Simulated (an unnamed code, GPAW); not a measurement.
# Polarisability and absorbance of two-dimensional AsN (model structure), part 2 of 2

A sheet has no bulk dielectric constant, so the results for AsN (model structure) are given per area. The cell was made here by substitution or stacking, whether or not such a phase is known. The cell is first relaxed with the unnamed code.

GPAW 26.7.0; DFT, RPBE, plane-wave PAW (GPAW data sets), scalar-relativistic, RPA, optical limit.

So far: Starting point; Relaxation.

### 3. Ground state

First the ground state: is it a metal or has it a gap?

This step: DFT, RPBE, plane-wave PAW (GPAW data sets), scalar-relativistic, ground state (GPAW 26.7.0).

The cell differs from the one that the last finished run ended in (c 25.879 → 17.214 Å).

Input file gs.py:

```python
from ase import Atoms
from ase.dft.bandgap import bandgap
from gpaw import GPAW, PW, FermiDirac

atoms = Atoms(['As', 'N'],
              cell=[[2.988809006909, -0.000000002707, 0.000000000000],
                    [1.494404505798, 2.588384525689, 0.000000000000],
                    [0.000000000000, 0.000000000000, 17.213631210000]],
              scaled_positions=[[0.666666666667, 0.666666666667, 0.527780197000],
                                [0.000000000000, 0.000000000000, 0.472219803000]],
              pbc=[True, True, False])
atoms.calc = GPAW(mode=PW(500), xc='RPBE', kpts={'size': (9, 9, 1), 'gamma': True},
                  occupations=FermiDirac(0.05), maxiter=150, txt='gs.txt')
print('energy (eV)', atoms.get_potential_energy())
print('Fermi level (eV)', atoms.calc.get_fermi_level())
print('valence electrons', atoms.calc.get_number_of_electrons())
print('gap (eV)', bandgap(atoms.calc, output=None)[0])
print('direct gap (eV)', bandgap(atoms.calc, direct=True, output=None)[0])
atoms.calc.write('gs.gpw')
```

Launch:

```sh
$ OMP_NUM_THREADS=1 python gs.py
```

Numbers of over 12 decimals in the logs are rounded to 6 here.

The log of the run:

```text
__  _  _
 | _ |_)|_||  |
 |__||  | ||/\| - 26.7.0

Versions:
  Python: 3.12.14
  ASE:    3.29.0
  Numpy:  2.5.5
  Scipy:  1.18.1
  Libxc:  7.0.0

Input parameters:
  mode=PW(ecut=500.0),
  kpts=MonkhorstPack(size=(9, 9, 1), gamma=True),
  maxiter=150,
  occupations=Occupations(name='fermi-dirac', width=0.05, fixmagmom=False),
  xc=XC(name='RPBE')

Diagonalizing LCAO Hamiltonian
Converting LCAO to pw mode

                As

       N

Atoms  # Å, Bohr magnetons
|   | symbol |        x |        y |        z |    initial magnetic moments |
| 0 |     As | 2.988809 | 1.725590 | 9.085014 | ( 0.0000,  0.0000,  0.0000) |
| 1 |      N | 0.000000 | 0.000000 | 8.128618 | ( 0.0000,  0.0000,  0.0000) |

Unit cell  # Å
| periodic |        x |         y |         z |   lengths |    angles |
|      yes | 2.988809 | -0.000000 |  0.000000 |  2.988809 | 90.000000 |
|      yes | 1.494405 |  2.588385 |  0.000000 |  2.988809 | 90.000000 |
|       no | 0.000000 |  0.000000 | 17.213631 | 17.213631 | 60.000000 |

Number of symmetries: 6
Symmetry operations  # r_c * U_cc + t_c -> r_c
|   | kind |            matrix            |
| 0 |  E   |  1, 0, 0,  0, 1, 0,  0, 0, 1 |
| 1 |  σ   |  1,-1, 0,  0,-1, 0,  0, 0, 1 |
| 2 |  σ   |  0, 1, 0,  1, 0, 0,  0, 0, 1 |
| 3 |  C3  |  0,-1, 0,  1,-1, 0,  0, 0, 1 |
| 4 |  C3  | -1, 1, 0, -1, 0, 0,  0, 0, 1 |
| 5 |  σ   | -1, 0, 0, -1, 1, 0,  0, 0, 1 |

BZ-sampling:
  Number of BZ points: 81
  Number of IBZ points: 12

  Monkhorst-Pack size: [9, 9, 1]
  Monkhorst-Pack shift: [0, 0, 0]

K-points  # in reciprocal-cell coordinates
|     |                                coordinates |     weight |
|   0 | (  0.00000000,   0.00000000,   0.00000000) | 0.01234568 |
|   1 | (  0.11111111,   0.11111111,   0.00000000) | 0.07407407 |
|   2 | (  0.22222222,   0.11111111,   0.00000000) | 0.07407407 |
|   3 | (  0.22222222,   0.22222222,   0.00000000) | 0.07407407 |
|   4 | (  0.33333333,  -0.33333333,   0.00000000) | 0.02469136 |
|   5 | (  0.33333333,   0.22222222,   0.00000000) | 0.14814815 |
|   6 | (  0.33333333,   0.33333333,   0.00000000) | 0.07407407 |
|   7 | (  0.44444444,  -0.22222222,   0.00000000) | 0.14814815 |
|   8 | (  0.44444444,  -0.11111111,   0.00000000) | 0.07407407 |
|   9 | (  0.44444444,   0.22222222,   0.00000000) | 0.07407407 |
| ... |                                            |            |
|  11 | (  0.44444444,   0.44444444,   0.00000000) | 0.07407407 |

Plane wave coefficients: 3459
Cutoff: 500.0 eV

Spin-components: 1 (collinear spins)
Bands:           8
Projectors:      10
Spin-degeneracy: 2
Datatype:        complex128

Parallelization:
  kpt:    1
  domain: 1
  band:   1

Density:
  Valence electrons: 10.0
  Components: 1
  Grid points: [16 16 90]
  Charge: 0.0  # |e|

Potential:
  Grid points: [16 16 90]

species:
  As:
    name:    Arsenic
    id:
    Z:       33.0
    valence: 5
    core:    28
    charge:  0.0  # [|e|]
    compensation charges:
      type: gauss
      rc: 0.33  # [Å]
      lmax: 2
    cutoffs:
      filter: 1.87  # [Å]
      core: 2.96  # [Å]
    projectors
    | kind |    occ | energy [eV] | rcut [Å] |
    |   4s |  2.000 |     -14.426 |    1.058 |
    |   4p |  3.000 |      -5.163 |    1.058 |
    |    s |        |      12.785 |    1.058 |
    |    p |        |      22.048 |    1.058 |
    |    d |        |       0.000 |    1.058 |

    Using partial waves for As as LCAO basis

  N:
    name:    Nitrogen
    id:
    Z:       7.0
    valence: 5
    core:    2
    charge:  0.0  # [|e|]
    compensation charges:
      type: gauss
      rc: 0.18  # [Å]
      lmax: 2
    cutoffs:
      filter: 1.11  # [Å]
      core: 0.96  # [Å]
    projectors
    | kind |    occ | energy [eV] | rcut [Å] |
    |   2s |  2.000 |     -18.658 |    0.603 |
    |   2p |  3.000 |      -7.050 |    0.529 |
    |    s |        |       8.553 |    0.603 |
    |    p |        |      20.161 |    0.529 |
    |    d |        |       0.000 |    0.577 |

    Using partial waves for N as LCAO basis

Reference energy: -62992.838717  # eV

eigensolver:
  PPCG
  Converge bands: occupied
  niter=2

density mixing:
  MSR1-Mixer
  Pratt-step length: 0.05
  Maximum mixing coefficient: 0.75
  Old densities: 10
  SVD Regularization: 0.005
  Good broyden scale: 1.0
  Trust region scale: 1.0
  Backstep threshold: 4.0
  History deletion threshold: 6.0
  Fourier metric: weight=20.0, sigma=0.015

occupation numbers:
  Fermi-Dirac:
    width: 0.0500  # eV

poisson solver:
  ecut: 4000.0  # eV

xc functional:
  name: RPBE with 2 nearest neighbor stencil

convergence criteria:
- Maximum [total energy] change in last 3 cyles: 0.0005 eV / valence electron
- Maximum integral of absolute [dens]ity change: 0.0001 electrons / valence electron
- Maximum integral of absolute [eigenst]ate change: 4e-08 eV^2 / valence electron
maximum number of iterations: 150

SCF iterations
|iter     |      energy | eigst |  dens |
|iter:   1||  -11.923735 | -0.20 |       |
|iter:   2||  -11.399454 | -1.54 | -0.69 |
|iter:   3||  -10.624357 | -1.14 | -0.77 |
|iter:   4||  -10.594153 | -2.35 | -1.21 |
|iter:   5||  -10.580893 | -2.39 | -1.41 |
|iter:   6||  -10.580647 | -3.46 | -2.05 |
|iter:   7||  -10.580714c| -4.57 | -2.71 |
|iter:   8||  -10.580727c| -5.75 | -3.20 |
|iter:   9||  -10.580728c| -6.83 | -3.79 |
|iter:  10||  -10.580728c| -7.84c| -4.42c|

Converged in 10 steps
Energy contributions relative to reference atoms: (reference = -62992.838717)

Energy contributions:
  Kinetic:          11.622086
  Coulomb:         -10.882459
  Zero:             -0.054786
  External:          0.000000
  Xc:              -11.265569
  Entropy:          -0.000000
  Spinorbit:         0.000000
  ----------------------------
  Free energy:     -10.580728
  Extrapolated:    -10.580728

dipole moment: (-8.825219, -5.095243, 0.092552)  # |e|*Ang

Fermi level: -2.767
Eigenvalues  # (at kpt = [0.000, 0.000, 0.000])
| band index |      eig [eV] | occ [0-2] |
|          0 |       -21.462 |     2.000 |
|          1 |       -11.465 |     2.000 |
|          2 |        -5.334 |     2.000 |
|          3 |        -5.334 |     2.000 |
|          4 |        -4.130 |     2.000 |
|          5 |        -1.344 |     0.000 |
|          6 |         2.493 |     0.000 |
|          7 |         2.493 |     0.000 |

Gap: 2.016 eV
Transition (v -> c):
  (s=0, k=3, n=4, [0.22, 0.22, 0.00]) -> (s=0, k=11, n=5, [0.44, 0.44, 0.00])
Direct/indirect transitions are different
Direct gap: 2.576 eV
Transition at: (s=0, k=6, n=4, [0.33, 0.33, 0.00])
vacuum-level: 2.674  # V

--- standard output ---
energy (eV) -10.580728
Fermi level (eV) -2.767325
valence electrons 10.0
gap (eV) 2.015523
direct gap (eV) 2.575674
```

Numbers from this step:

| Item | Value |
| --- | --- |
| energy | -10.58 eV |
| Fermi energy | -2.767 eV |
| gap on the k-mesh | 2.016 eV |
| direct gap on the mesh | 2.576 eV |
| electrons | 10 |

There is a gap, 2.02 eV on this mesh (points off the mesh can give less), so no carriers' term is needed.

### 4. Bands for the response

At the fixed density, many empty bands are solved on the mesh of the response, since the spectrum sums over them.

This step: DFT, RPBE, plane-wave PAW (GPAW data sets), scalar-relativistic, bands at fixed density (GPAW 26.7.0).

Input file nscf.py:

```python
from ase.dft.bandgap import bandgap
from gpaw import GPAW, FermiDirac

calc = GPAW('gs.gpw').fixed_density(kpts={'size': (24, 24, 1), 'gamma': True}, nbands=36, convergence={'bands': 30},
                                    occupations=FermiDirac(0.001), txt='nscf.txt')
print('gap (eV)', bandgap(calc, output=None)[0])
print('direct gap (eV)', bandgap(calc, direct=True, output=None)[0])
print('top band over the Fermi level (eV)', min(calc.get_eigenvalues(kpt=k)[29] for k in range(len(calc.get_ibz_k_points()))) - calc.get_fermi_level())
calc.write('full.gpw', mode='all')
```

Launch:

```sh
$ OMP_NUM_THREADS=1 python nscf.py
```

The log of the run:

```text
Diagonalizing LCAO Hamiltonian
Converting LCAO to pw mode
convergence criteria:
- Maximum integral of absolute [eigenst]ate change: 4e-08 eV^2 / valence electron
maximum number of iterations: 150

SCF iterations
|iter     |      energy | eigst |  dens |
|iter:   1||             | +3.56 |       |
|iter:   2||             | +2.16 |       |
|iter:   3||             | +0.50 |       |
|iter:   4||             | -0.70 |       |
|iter:   5||             | -1.80 |       |
|iter:   6||             | -2.62 |       |
|iter:   7||             | -3.35 |       |
|iter:   8||             | -3.96 |       |
|iter:   9||             | -4.57 |       |
|iter:  10||             | -5.14 |       |
|iter:  11||             | -5.76 |       |
|iter:  12||             | -6.18 |       |
|iter:  13||             | -6.45 |       |
|iter:  14||             | -6.69 |       |
|iter:  15||             | -7.10 |       |
|iter:  16||             | -7.55c|       |
SCF steps: 16
  __  _  _
 | _ |_)|_||  |
 |__||  | ||/\| - 26.7.0

Versions:
  Python: 3.12.14
  ASE:    3.29.0
  Numpy:  2.5.5
  Scipy:  1.18.1
  Libxc:  7.0.0

Input parameters:
  mode=PW(ecut=500.0),
  convergence={'bands': 30},
  gpts=array([16, 16, 90]),
  kpts=MonkhorstPack(size=(24, 24, 1), gamma=True),
  maxiter=150,
  nbands=36,
  occupations=Occupations(name='fermi-dirac', width=0.001, fixmagmom=False),
  parallel={},
  xc=XC(name='RPBE')

--- standard output ---
gap (eV) 1.967629
direct gap (eV) 2.575674
top band over the Fermi level (eV) 17.956464
```

This step gave:

* gap on the k-mesh: 1.968 eV

### 5. Dielectric function, RPA

Transitions between filled and empty bands, summed over the zone, give the optical response, so mesh, band count and broadening shape it.

The induced potential is part of this response.

This step: DFT, RPBE, plane-wave PAW (GPAW data sets), scalar-relativistic, RPA, optical limit (GPAW 26.7.0).

Input file df.py:

```python
from gpaw.response.df import DielectricFunction

df = DielectricFunction('full.gpw', frequencies={'type': 'nonlinear', 'domega0': 0.03, 'omega2': 8},
                        ecut=30,
                        eta=0.1,
                        nbands=30,
                        truncation='2D',
                        txt='df.txt')
for direction in ['x', 'z']:
    df.get_polarizability(xc='RPA', direction=direction, filename=f'df_{direction}.csv')
```

Launch:

```sh
$ OMP_NUM_THREADS=1 python df.py
```

The log of the run:

```text
Using integrator: PointIntegrator
NonLinearFrequencyDescriptor(from 0.000 to 44.519 eV, 450 points)
Nonperiodic BCs:  [False False  True]
Using integrator: PointIntegrator
NonLinearFrequencyDescriptor(from 0.000 to 44.519 eV, 450 points)
Nonperiodic BCs:  [False False  True]

Calculating chi0 body with:
    Ground state adapter containing:
    Number of spins: 1
    Number of kpoints: 576
    Number of irreducible kpoints: 61
    Number of completely occupied states: 5
    Number of partially occupied states: 5

    Linear response parametrization:
    q_c: [0.0, 0.0, 0.0]
    Number of frequency points: 450
    Planewave cutoff: 30.0
    Number of bands: 30
    Number of planewaves: 57
    Broadening (eta): 0.1

Integrating chi0 body.

Symmetries of q_c:
    Direct symmetries (Uq -> q): 6
    Indirect symmetries (TUq -> q): 6
In total 12 allowed symmetries.

61 groups of equivalent kpoints. 89.409722% reduction.

Integral kind: spectral function

Calculating chi0 optical extensions with:
    Ground state adapter containing:
    Number of spins: 1
    Number of kpoints: 576
    Number of irreducible kpoints: 61
    Number of completely occupied states: 5
    Number of partially occupied states: 5

    Linear response parametrization:
    Number of frequency points: 450
    Planewave cutoff: 30.0
    Number of bands: 30
    Number of planewaves: 57
    Broadening (eta): 0.1
Integrating chi0 head and wings.

Symmetries of q_c:
    Direct symmetries (Uq -> q): 6
    Indirect symmetries (TUq -> q): 6
In total 12 allowed symmetries.

61 groups of equivalent kpoints. 89.409722% reduction.

Integral kind: spectral function wings
```

This step gave:

| Quantity | Value |
| --- | --- |
| static polarisability along x | 2.479 Å |
| strongest absorbance peak | 5.699 eV |
| peak absorbance | 19.61 % |

Values under the direct gap are tails of Lorentzian lines. The absorbance of the free sheet, E ∥ x by photon energy; read off at these points:

```tsv
photon energy (eV)	absorbance of the free sheet, E ∥ x (%)
0.00	0
0.50	0.00373
1.00	0.0168
1.50	0.0479
2.00	0.137
2.50	0.985
3.00	3.73
3.50	4.33
4.00	8.52
4.07	8.83
4.50	3.80
5.00	5.69
5.50	17.5
5.71	19.5
6.00	15.9
6.50	12.8
7.00	11.2
7.50	8.79
8.00	8.31
8.50	6.43
9.00	8.93
9.50	5.39
10.00	5.48
10.50	4.38
11.00	4.34
11.50	4.18
12.00	3.03
12.50	3.68
13.00	3.12
13.50	2.37
14.00	3.25
14.50	3.25
15.00	3.17
15.50	3.59
16.00	3.29
16.50	2.36
17.00	2.87
17.50	2.82
```

The Im polarisability per area has structure finer than the step of the table below, so its rows give means over 0.5 eV, whole bins alone (the curve runs from 0 to 17.9 eV). Peaks (eV: height): E ∥ x 4.07: 3.76, 5.71: 6.78; E ∥ z 3.81: 0.0389, 7.04: 0.103, 8.58: 0.0930, 10.81: 0.0837, 13.43: 0.200, 14.77: 0.215, 16.75: 0.203.

Values under the direct gap are tails of Lorentzian lines. Im polarisability per area against photon energy; means over each step:

```tsv
photon energy (eV)	E ∥ x (Å)	E ∥ z (Å)
0.5	0.0118	1.6e-4
1.0	0.0267	3.4e-4
1.5	0.0513	5.8e-4
2.0	0.115	0.00101
2.5	0.818	0.00323
3.0	1.79	0.0123
3.5	2.28	0.0234
4.0	3.21	0.0252
4.5	1.44	0.00589
5.0	2.22	0.0189
5.5	6.06	0.0327
6.0	5.07	0.0566
6.5	3.69	0.0760
7.0	2.79	0.0917
7.5	2.21	0.0955
8.0	1.75	0.0720
8.5	1.36	0.0793
9.0	1.46	0.0860
9.5	0.967	0.0722
10.0	0.884	0.0622
10.5	0.741	0.0568
11.0	0.670	0.0686
11.5	0.588	0.0568
12.0	0.457	0.0656
12.5	0.462	0.0830
13.0	0.374	0.118
13.5	0.304	0.174
14.0	0.380	0.132
14.5	0.375	0.172
15.0	0.341	0.192
15.5	0.368	0.152
16.0	0.331	0.168
16.5	0.238	0.174
17.0	0.263	0.180
17.5	0.257	0.195
```

Re polarisability per area against photon energy:

```tsv
photon energy (eV)	E ∥ x (Å)	E ∥ z (Å)
0.0	2.48	0.236
0.5	2.51	0.237
1.0	2.60	0.238
1.5	2.78	0.240
2.0	3.15	0.244
2.5	4.13	0.251
3.0	3.35	0.257
3.5	3.41	0.258
4.0	2.26	0.237
4.5	2.05	0.254
5.0	4.42	0.280
5.5	2.63	0.278
6.0	-0.956	0.296
6.5	-1.51	0.263
7.0	-1.47	0.273
7.5	-1.56	0.244
8.0	-1.13	0.232
8.5	-1.24	0.258
9.0	-1.11	0.227
9.5	-1.17	0.226
10.0	-0.873	0.229
10.5	-0.887	0.253
11.0	-0.965	0.241
11.5	-0.726	0.273
12.0	-0.781	0.288
12.5	-0.681	0.308
13.0	-0.641	0.329
13.5	-0.525	0.271
14.0	-0.426	0.280
14.5	-0.490	0.334
15.0	-0.474	0.241
15.5	-0.402	0.249
16.0	-0.525	0.282
16.5	-0.458	0.270
17.0	-0.410	0.261
17.5	-0.428	0.295
```

### 6. Results

```json
{
  "static polarisability along x": "2.48 Å",
  "strongest absorbance peak": "5.70 eV",
  "peak absorbance": "19.6 %"
}
```

In words: At this level (RPBE, RPA) the AsN sheet has a static in-plane polarisability of 2.48 Å and absorbs 0.3 % of green light at normal incidence. In the base run the highest peak of the absorbance is 19.6 % of normally incident light, at 5.70 eV (E ∥ x, up to 18 eV). On the mesh the gap is 1.97 eV and the least direct gap 2.58 eV, so on this mesh the band edges lie at different points. Excitons and phonon-assisted transitions are missing; RPBE gaps are as a rule too small, which pulls the onset down and the polarisability up. The sum runs over mesh points, so small or evenly spaced maxima can still be ripples of the mesh. The curves end at 18 eV, about where the summed bands run out. GPAW gives the polarisability directly, with the Coulomb interaction cut off across the sheet.

[Machine, clock and banner lines and Python warnings are left out of the logs.]

[Logs are printed without paths, hosts, clocks, repeated set-up lines and the standing remarks that a program may print on its own settings, such as how far it seeks lower states.]

[Hosts, paths, dates, database ids (printed as entryN), source tags and the programs' standing remarks are cut or masked in the printed files.]
